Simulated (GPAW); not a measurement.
# Bands by layer and vacuum level of monolayer T-PtSe2, part 2 of 5

Aim: the bands that angle-resolved photoemission would see on monolayer T-PtSe2, and the vacuum level. Spin–orbit coupling is left out of the bands unless a step names it.

What experiments report for this system:
- Core-level shift, Se 3d shift between 1H and 1T PtSe2 (magnitude; sign not stated in text): 0.4 eV (in-situ synchrotron XPS; 1T monolayer on Pt(111) annealed at 400 C to the 1H/1T pattern; Mixed 1H/1T film with Se loss on Pt(111); new peaks assigned to 1H by analogy with MoTe2; sign of shift not stated.). “Intrinsically patterned two-dimensional materials for selective adsorption of molecules and nanoclusters”, 2020, arxiv:2004.02433.
- Band energy, valence band maximum of the first layer, energy below the Fermi level: 1.47 eV (scanning tunnelling spectroscopy; MBE-grown first layer on HOPG; 77 K; Relative to the Fermi level, which depends on substrate and doping; not an intrinsic band energy). “Precise Layer-Dependent Electronic Structure of MBE-Grown PtSe2”, 2021, arxiv:2105.03334.
- Band energy, conduction band minimum above the Fermi level, 1 ML: 0.24 eV (scanning tunnelling spectroscopy; MBE-grown monolayer islands on bilayer graphene; relative to Fermi level, set by substrate work function and charge transfer from graphene; average over islands). “Atomic-layer controlled THz Spintronic emission from Epitaxially grown Two dimensional PtSe2/ferromagnet heterostructures”, 2023, arxiv:2305.06895.

GPAW 26.7.0; DFT, PBE, PAW datasets of GPAW, plane waves, scalar-relativistic (the session's first sound run).

So far: The starting structure; The crystal that the slab is cut from.

## 3. Relaxing the atoms

System of this step: PtSe2. The cell holds 3 atoms: 2 Se and 1 Pt. Its edges and angles: a = 3.724 Å, b = 3.724 Å, c = 17.531 Å, α = 90.0°, β = 90.0°, γ = 120.0°. It derives from PtSe2. How the cell was made: sheets cut from a layered crystal; 1 sheet. Regions: L1, 1 atom (1 Se); L2, 1 atom (1 Pt); L3, 1 atom (1 Se). Vacuum lies along c.

The cut or typed positions aren't at rest, and spectra shift with geometry, so the relaxation comes first.

run.py reads:

```python
import json
import numpy as np
from ase import Atoms
from ase.parallel import paropen
from gpaw import GPAW, PW, FermiDirac, Mixer, MixerDif, setup_paths
from ase.constraints import FixAtoms
from ase.optimize import BFGS

atoms = Atoms(['Se', 'Pt', 'Se'],
              cell=[[3.724, 0.0, 0.0], [-1.862, 3.225079, 0.0], [0.0, 0.0, 17.531]],
              scaled_positions=[[0.333333, 0.666667, 0.572186], [0.0, 0.0, 0.5], [0.666667, 0.333333, 0.427814]],
              pbc=(True, True, True))
params = dict(mode=PW(420),
              xc='PBE',
              kpts={'size': (6, 6, 1), 'gamma': True},
              occupations=FermiDirac(0.02),
              nbands=-8,
              maxiter=200,
              txt='gs.txt',
              mixer=Mixer(0.05, 8, 80))
atoms.calc = calc = GPAW(**params)
opt = BFGS(atoms, trajectory='relax.traj', logfile='relax.log')
done = opt.run(fmax=0.03, steps=45)
atoms.get_potential_energy()
ef = calc.get_fermi_level()
nk, ns = len(calc.get_ibz_k_points()), calc.get_number_of_spins()
out = dict(free=atoms.get_potential_energy(force_consistent=True), ef=ef, nel=calc.get_number_of_electrons(), cell=atoms.cell[:], frac=atoms.get_scaled_positions(wrap=False),
           eig=[[calc.get_eigenvalues(k, s) for k in range(nk)] for s in range(ns)], forces=atoms.get_forces(apply_constraint=False), done=bool(done))
out['v'] = calc.get_electrostatic_potential().mean(axis=(0, 1))
with paropen('out.json', 'w') as f:
    json.dump(out, f, default=lambda a: a.tolist())
```

On the command line:

```sh
> OMP_NUM_THREADS=1 mpirun -n 4 gpaw python run.py > run.log
```

Numbers of over 12 decimals in the logs are rounded to 6 here.

The program printed:

```text
__  _  _
 | _ |_)|_||  |
 |__||  | ||/\| - 26.7.0

units:  Angstrom and eV
cores:  4
OpenMP: True

Versions:

Paths:

Git-hashes:

OMP_NUM_THREADS: 1

Environment variables:
  GPAW_CPUPY:          False
  GPAW_DEBUG:          False
  GPAW_MPI_BACKEND:    cgpaw
  GPAW_MPI_OPTIONS:    None
  GPAW_NO_C_EXTENSION: False
  GPAW_NO_GPU_MPI:     False
  GPAW_TRACE:          False
  GPAW_USE_GPUS:       False

Input parameters:
  mode=PW(ecut=420.0),
  kpts=MonkhorstPack(size=(6, 6, 1), gamma=True),
  maxiter=200,
  mixer=Pulay(name='pulay', nmaxold=8, beta=0.05, weight=80, sigma=0.015, g_ss=None),
  nbands=-8,
  occupations=Occupations(name='fermi-dirac', width=0.02, fixmagmom=False),
  xc=XC(name='PBE')

Diagonalizing LCAO Hamiltonian
Converting LCAO to pw mode

        Se

       Pt
            Se

Atoms  # Å, Bohr magnetons
|   | symbol |         x |        y |         z |    initial magnetic moments |
|---|--------|-----------|----------|-----------|-----------------------------|
| 0 |     Se | -0.000002 | 2.150054 | 10.030993 | ( 0.0000,  0.0000,  0.0000) |
| 1 |     Pt |  0.000000 | 0.000000 |  8.765500 | ( 0.0000,  0.0000,  0.0000) |
| 2 |     Se |  1.862002 | 1.075025 |  7.500007 | ( 0.0000,  0.0000,  0.0000) |

Unit cell  # Å
| periodic |         x |        y |         z |   lengths |     angles |
|----------|-----------|----------|-----------|-----------|------------|
|      yes |  3.724000 | 0.000000 |  0.000000 |  3.724000 |  90.000000 |
|      yes | -1.862000 | 3.225079 |  0.000000 |  3.724000 |  90.000000 |
|      yes |  0.000000 | 0.000000 | 17.531000 | 17.531000 | 119.999997 |

Number of symmetries: 2
Symmetry operations  # r_c * U_cc + t_c -> r_c
|   | kind |            matrix            |
|---|------|------------------------------|
| 0 |  E   |  1, 0, 0,  0, 1, 0,  0, 0, 1 |
| 1 |  i   | -1, 0, 0,  0,-1, 0,  0, 0,-1 |

BZ-sampling:
  Number of BZ points: 36
  Number of IBZ points: 20

  Monkhorst-Pack size: [6, 6, 1]
  Monkhorst-Pack shift: [0.083333, 0.083333, 0.0]

K-points  # in reciprocal-cell coordinates
|     |                                coordinates |     weight |
|-----|--------------------------------------------|------------|
|   0 | (  0.00000000,   0.00000000,   0.00000000) | 0.02777778 |
|   1 | (  0.00000000,   0.16666667,   0.00000000) | 0.05555556 |
|   2 | (  0.00000000,   0.33333333,   0.00000000) | 0.05555556 |
|   3 | (  0.00000000,   0.50000000,   0.00000000) | 0.02777778 |
|   4 | (  0.16666667,  -0.33333333,   0.00000000) | 0.05555556 |
|   5 | (  0.16666667,  -0.16666667,   0.00000000) | 0.05555556 |
|   6 | (  0.16666667,   0.00000000,   0.00000000) | 0.05555556 |
|   7 | (  0.16666667,   0.16666667,   0.00000000) | 0.05555556 |
|   8 | (  0.16666667,   0.33333333,   0.00000000) | 0.05555556 |
|   9 | (  0.16666667,   0.50000000,   0.00000000) | 0.05555556 |
| ... |                                            |            |
|  19 | (  0.50000000,   0.50000000,   0.00000000) | 0.02777778 |

Plane wave coefficients: 4129
Cutoff: 420.0 eV

Spin-components: 1 (collinear spins)
Bands:           22
Projectors:      16
Spin-degeneracy: 2
Datatype:        complex128

  Storage: CPU
  Wave functions: 29_054_080 bytes (7_263_520 per core)
  Projectors: 30_374_720 bytes (7_593_680 per core)

Parallelization:
  kpt:    4
  domain: 1
  band:   1

Density:
  Valence electrons: 28.0
  Components: 1
  Grid points: [18 18 84]
  Charge: 0.0  # |e|

Potential:
  Grid points: [18 18 84]

species:
  Se:
    name:    Selenium
    Z:       34.0
    valence: 6
    core:    28
    charge:  0.0  # [|e|]
    file:    Se.PBE.gz
    compensation charges:
      type: gauss
      rc: 0.27  # [Å]
      lmax: 2
    cutoffs:
      filter: 1.77  # [Å]
      core: 2.67  # [Å]
    projectors
    | kind |    occ | energy [eV] | rcut [Å] |
    |------|--------|-------------|----------|
    |   4s |  2.000 |     -17.277 |    0.847 |
    |   4p |  4.000 |      -6.512 |    1.005 |
    |    s |        |       9.935 |    0.847 |
    |    p |        |      20.699 |    1.005 |
    |    d |        |       0.000 |    0.847 |

    Using partial waves for Se as LCAO basis

  Pt:
    name:    Platinum
    Z:       78.0
    valence: 16
    core:    62
    charge:  0.0  # [|e|]
    file:    Pt.PBE.gz
    compensation charges:
      type: gauss
      rc: 0.41  # [Å]
      lmax: 2
    cutoffs:
      filter: 2.26  # [Å]
      core: 2.26  # [Å]
    projectors
    | kind |    occ | energy [eV] | rcut [Å] |
    |------|--------|-------------|----------|
    |   6s |  1.000 |      -5.628 |    1.307 |
    |   5p |  6.000 |     -56.051 |    1.371 |
    |   6p |  0.000 |      -0.845 |    1.371 |
    |   5d |  9.000 |      -6.153 |    1.307 |
    |    s |        |      21.583 |    1.307 |
    |    d |        |      21.058 |    1.307 |

    Using partial waves for Pt as LCAO basis

Reference energy: -632582.427029  # eV

eigensolver:
  PPCG
  Converge bands: occupied
  niter=2

density mixing:
  Pulay-Mixer
  Linear mixing parameters: 0.05
  Old densities: 8
  Fourier metric: weight=80, sigma=0.015

occupation numbers:
  Fermi-Dirac:
    width: 0.0200  # eV

poisson solver:
  ecut: 3360.0  # eV

xc functional:
  name: PBE with 2 nearest neighbor stencil

Initialization done in: 0.968 s

convergence criteria:
- Maximum [total energy] change in last 3 cyles: 0.0005 eV / valence electron
- Maximum integral of absolute [dens]ity change: 0.0001 electrons / valence electron
- Maximum integral of absolute [eigenst]ate change: 4e-08 eV^2 / valence electron
maximum number of iterations: 200

SCF iterations
|iter     |     time |      energy | eigst |  dens |
|---------|----------|-------------|-------|-------|
|iter:   1|       0s |  -15.471953 | +0.16 |       |
|iter:   2|       1s |  -15.115409 | -1.55 | -1.11 |
|iter:   3|       1s |  -14.589362 | -1.22 | -1.17 |
|iter:   4|       2s |  -14.524503 | -2.51 | -1.43 |
|iter:   5|       3s |  -14.507351 | -3.08 | -1.64 |
|iter:   6|       4s |  -14.498961 | -2.96 | -1.95 |
|iter:   7|       5s |  -14.498599c| -3.74 | -2.60 |
|iter:   8|       6s |  -14.498759c| -4.19 | -2.78 |
|iter:   9|       6s |  -14.498714c| -4.68 | -3.18 |
|iter:  10|       7s |  -14.498727c| -5.26 | -3.55 |
|iter:  11|       8s |  -14.498730c| -5.62 | -3.85 |
|iter:  12|       9s |  -14.498731c| -6.28 | -4.42c|
|iter:  13|      10s |  -14.498731c| -6.41 | -4.53c|
|iter:  14|      11s |  -14.498731c| -7.13 | -5.15c|
|iter:  15|      11s |  -14.498731c| -7.44c| -5.27c|

Converged in 15 steps
SCF loop duration: 12.354 s (0.824 s/step)
Energy contributions relative to reference atoms: (reference = -632582.427029)

Energy contributions:
  Kinetic:           8.029950
  Coulomb:          -9.776592
  Zero:             -0.594606
  External:          0.000000
  Xc:              -12.157483
  Entropy:          -0.000000
  Spinorbit:         0.000000
  ----------------------------
  Free energy:     -14.498731
  Extrapolated:    -14.498731

dipole moment: (-6.422233, -11.123636, 0.000132)  # |e|*Ang

Fermi level: -0.964
Eigenvalues  # (at kpt = [0.000, 0.000, 0.000])
| band index |      eig [eV] | occ [0-2] |
|------------|---------------|-----------|
|          0 |       -54.843 |     2.000 |
|        ... |               |           |
|          6 |        -7.305 |     2.000 |
|          7 |        -7.103 |     2.000 |
|          8 |        -4.947 |     2.000 |
|          9 |        -4.947 |     2.000 |
|         10 |        -3.120 |     2.000 |
|         11 |        -2.534 |     2.000 |
|         12 |        -2.024 |     2.000 |
|         13 |        -2.024 |     2.000 |
|         14 |         1.109 |     0.000 |
|         15 |         1.109 |     0.000 |
|         16 |         2.645 |     0.000 |
|         17 |         3.264 |     0.000 |
|         18 |         3.736 |     0.000 |
|         19 |         3.791 |     0.000 |
|         20 |         5.130 |     0.000 |
[...]
Gap: 1.693 eV
Transition (v -> c):
  (s=0, k=11, n=13, [0.33, -0.17, 0.00]) -> (s=0, k=6, n=14, [0.17, 0.00, 0.00])
Direct/indirect transitions are different
Direct gap: 1.820 eV
Transition at: (s=0, k=6, n=13, [0.17, 0.00, 0.00])

Forces  # eV/Ang
|        x |        y |        z |
|----------|----------|----------|
|  0.00002 | -0.00003 |  0.67310 |  # Se   0
|  0.00000 |  0.00000 |  0.00000 |  # Pt   1
| -0.00002 |  0.00003 | -0.67310 |  # Se   2

Force computation time: 0.070  # s

        Se

       Pt
            Se

Atoms  # Å, Bohr magnetons
|   | symbol |         x |        y |         z |    initial magnetic moments |
|---|--------|-----------|----------|-----------|-----------------------------|
| 0 |     Se | -0.000002 | 2.150053 | 10.040609 | ( 0.0000,  0.0000,  0.0000) |
| 1 |     Pt |  0.000000 | 0.000000 |  8.765500 | ( 0.0000,  0.0000,  0.0000) |
| 2 |     Se |  1.862002 | 1.075026 |  7.490391 | ( 0.0000,  0.0000,  0.0000) |

Unit cell  # Å
| periodic |         x |        y |         z |   lengths |     angles |
|----------|-----------|----------|-----------|-----------|------------|
|      yes |  3.724000 | 0.000000 |  0.000000 |  3.724000 |  90.000000 |
|      yes | -1.862000 | 3.225079 |  0.000000 |  3.724000 |  90.000000 |
|      yes |  0.000000 | 0.000000 | 17.531000 | 17.531000 | 119.999997 |

Initialization done in: 0.187 s

convergence criteria:
- Maximum [total energy] change in last 3 cyles: 0.0005 eV / valence electron
- Maximum integral of absolute [dens]ity change: 0.0001 electrons / valence electron
- Maximum integral of absolute [eigenst]ate change: 4e-08 eV^2 / valence electron
maximum number of iterations: 200

SCF iterations
|iter     |     time |      energy | eigst |  dens |
|---------|----------|-------------|-------|-------|
|iter:   1|      12s |  -14.512645c| -3.43 |       |
|iter:   2|      13s |  -14.512109c| -5.14 | -2.70 |
|iter:   3|      14s |  -14.510993c| -4.42 | -2.78 |
|iter:   4|      15s |  -14.510622c| -4.91 | -3.06 |
|iter:   5|      16s |  -14.510595c| -5.56 | -3.46 |
|iter:   6|      16s |  -14.510543c| -5.49 | -3.34 |
|iter:   7|      17s |  -14.510543c| -7.03 | -3.87 |
|iter:   8|      18s |  -14.510541c| -6.86 | -3.91 |
|iter:   9|      19s |  -14.510541c| -7.92c| -4.64c|

Converged in 9 steps
SCF loop duration: 6.988 s (0.776 s/step)
Energy contributions relative to reference atoms: (reference = -632582.427029)

Energy contributions:
  Kinetic:           6.759858
  Coulomb:          -8.706327
  Zero:             -0.594121
  External:          0.000000
  Xc:              -11.969951
  Entropy:          -0.000000
  Spinorbit:         0.000000
  ----------------------------
  Free energy:     -14.510541
  Extrapolated:    -14.510541

dipole moment: (-6.420978, -11.121462, 0.000405)  # |e|*Ang

Fermi level: -0.964
Eigenvalues  # (at kpt = [0.000, 0.000, 0.000])
| band index |      eig [eV] | occ [0-2] |
|------------|---------------|-----------|
[...]
|        ... |               |           |
[...]
Gap: 1.693 eV
Transition (v -> c):
  (s=0, k=11, n=13, [0.33, -0.17, 0.00]) -> (s=0, k=6, n=14, [0.17, 0.00, 0.00])
Direct/indirect transitions are different
Direct gap: 1.820 eV
Transition at: (s=0, k=6, n=13, [0.17, 0.00, 0.00])

Forces  # eV/Ang
|        x |        y |        z |
|----------|----------|----------|
|  0.00002 | -0.00002 |  0.56022 |  # Se   0
|  0.00000 |  0.00000 |  0.00000 |  # Pt   1
| -0.00002 |  0.00002 | -0.56022 |  # Se   2

Force computation time: 0.069  # s

        Se

       Pt
            Se

Atoms  # Å, Bohr magnetons
|   | symbol |         x |         y |         z |    initial magnetic moments |
|---|--------|-----------|-----------|-----------|-----------------------------|
| 0 |     Se | -0.000000 |  2.150051 | 10.088331 | ( 0.0000,  0.0000,  0.0000) |
| 1 |     Pt |  0.000000 | -0.000000 |  8.765500 | ( 0.0000,  0.0000,  0.0000) |
| 2 |     Se |  1.862000 |  1.075028 |  7.442669 | ( 0.0000,  0.0000,  0.0000) |

Unit cell  # Å
| periodic |         x |        y |         z |   lengths |     angles |
|----------|-----------|----------|-----------|-----------|------------|
|      yes |  3.724000 | 0.000000 |  0.000000 |  3.724000 |  90.000000 |
|      yes | -1.862000 | 3.225079 |  0.000000 |  3.724000 |  90.000000 |
|      yes |  0.000000 | 0.000000 | 17.531000 | 17.531000 | 119.999997 |

Initialization done in: 0.185 s

convergence criteria:
- Maximum [total energy] change in last 3 cyles: 0.0005 eV / valence electron
- Maximum integral of absolute [dens]ity change: 0.0001 electrons / valence electron
- Maximum integral of absolute [eigenst]ate change: 4e-08 eV^2 / valence electron
maximum number of iterations: 200

SCF iterations
|iter     |     time |      energy | eigst |  dens |
|---------|----------|-------------|-------|-------|
|iter:   1|      20s |  -14.591448 | -2.05 |       |
|iter:   2|      20s |  -14.577084 | -3.75 | -1.99 |
|iter:   3|      21s |  -14.548585 | -3.08 | -2.08 |
|iter:   4|      22s |  -14.538612 | -3.47 | -2.34 |
|iter:   5|      23s |  -14.537999c| -3.96 | -2.76 |
|iter:   6|      24s |  -14.536419c| -3.89 | -2.57 |
|iter:   7|      25s |  -14.536437c| -5.15 | -3.16 |
|iter:   8|      25s |  -14.536348c| -5.46 | -3.18 |
|iter:   9|      26s |  -14.536348c| -6.99 | -3.91 |
|iter:  10|      27s |  -14.536347c| -7.21 | -3.89 |
|iter:  11|      28s |  -14.536347c| -7.87c| -4.80c|

Converged in 11 steps
SCF loop duration: 8.686 s (0.790 s/step)
Energy contributions relative to reference atoms: (reference = -632582.427029)

Energy contributions:
  Kinetic:           0.933546
  Coulomb:          -3.808256
  Zero:             -0.589301
  External:          0.000000
  Xc:              -11.072337
  Entropy:          -0.000000
  Spinorbit:         0.000000
  ----------------------------
  Free energy:     -14.536347
  Extrapolated:    -14.536347

dipole moment: (-6.414781, -11.110727, 0.000257)  # |e|*Ang

Fermi level: -1.513
Eigenvalues  # (at kpt = [0.000, 0.000, 0.000])
| band index |      eig [eV] | occ [0-2] |
|------------|---------------|-----------|
[...]
|        ... |               |           |
[...]
|         14 |         0.965 |     0.000 |
|         15 |         0.965 |     0.000 |
|         16 |         2.562 |     0.000 |
|         17 |         3.352 |     0.000 |
|         18 |         3.692 |     0.000 |
|         19 |         3.743 |     0.000 |
|         20 |         5.091 |     0.000 |
|         21 |         5.705 |     0.000 |

Gap: 1.607 eV
Transition (v -> c):
  (s=0, k=0, n=13, [0.00, 0.00, 0.00]) -> (s=0, k=6, n=14, [0.17, 0.00, 0.00])
Direct/indirect transitions are different
Direct gap: 1.680 eV
Transition at: (s=0, k=6, n=13, [0.17, 0.00, 0.00])

Forces  # eV/Ang
|        x |        y |        z |
|----------|----------|----------|
|  0.00000 | -0.00001 | -0.00820 |  # Se   0
|  0.00000 |  0.00000 |  0.00000 |  # Pt   1
| -0.00000 |  0.00001 |  0.00820 |  # Se   2

Force computation time: 0.072  # s
```

It took 32 s on 4 MPI ranks of Arm Neoverse V1, shared host; 2.1 min of CPU time.

Step by step:

| step | energy less that of the first step (eV) | largest force (eV/Å) |
| --- | --- | --- |
| 1 | 0.0000 | 0.6731 |
| 2 | -0.0118 | 0.5602 |
| 3 | -0.0376 | 0.0082 |

The atoms that moved most (Å):

| atom | dx | dy | dz | length |
| --- | --- | --- | --- | --- |
| Se1 | 0.000 | 0.000 | 0.057 | 0.057 |
| Se3 | 0.000 | 0.000 | -0.057 | 0.057 |

The relaxed structure:

```xyz
3
Lattice="3.7240 0.0000 0.0000 -1.8620 3.2251 0.0000 0.0000 0.0000 17.5310" Properties=species:S:1:pos:R:3
Se    0.0000    2.1501   10.0883
Pt    0.0000    0.0000    8.7655
Se    1.8620    1.0750    7.4427
```

This step gave:

* free energy: -14.54 eV
* Fermi energy: -1.513 eV
* gap on the k-mesh: 1.607 eV
* ionisation potential, upper face: 5.687 eV
* upper vacuum level less the lowest empty level (Kohn–Sham affinity): 4.080 eV
* ionisation potential, lower face: 5.687 eV

The relaxation ends 13 meV an atom lower, with a reported largest force of 0.0082 eV/Å.

[end of part 2 of 5]

[Logs are printed without paths, hosts, clocks, repeated set-up lines and the standing remarks that a program may print on its own settings, such as how far it seeks lower states.]

[Hosts, paths, dates, database ids (printed as entryN), source tags and the programs' standing remarks are cut or masked in the printed files.]

[Maps of the electrostatic potential energy from the unnamed code leave out the sawtooth potential of an applied field or a dipole correction, so their vacuum need not be flat; work functions include it.]
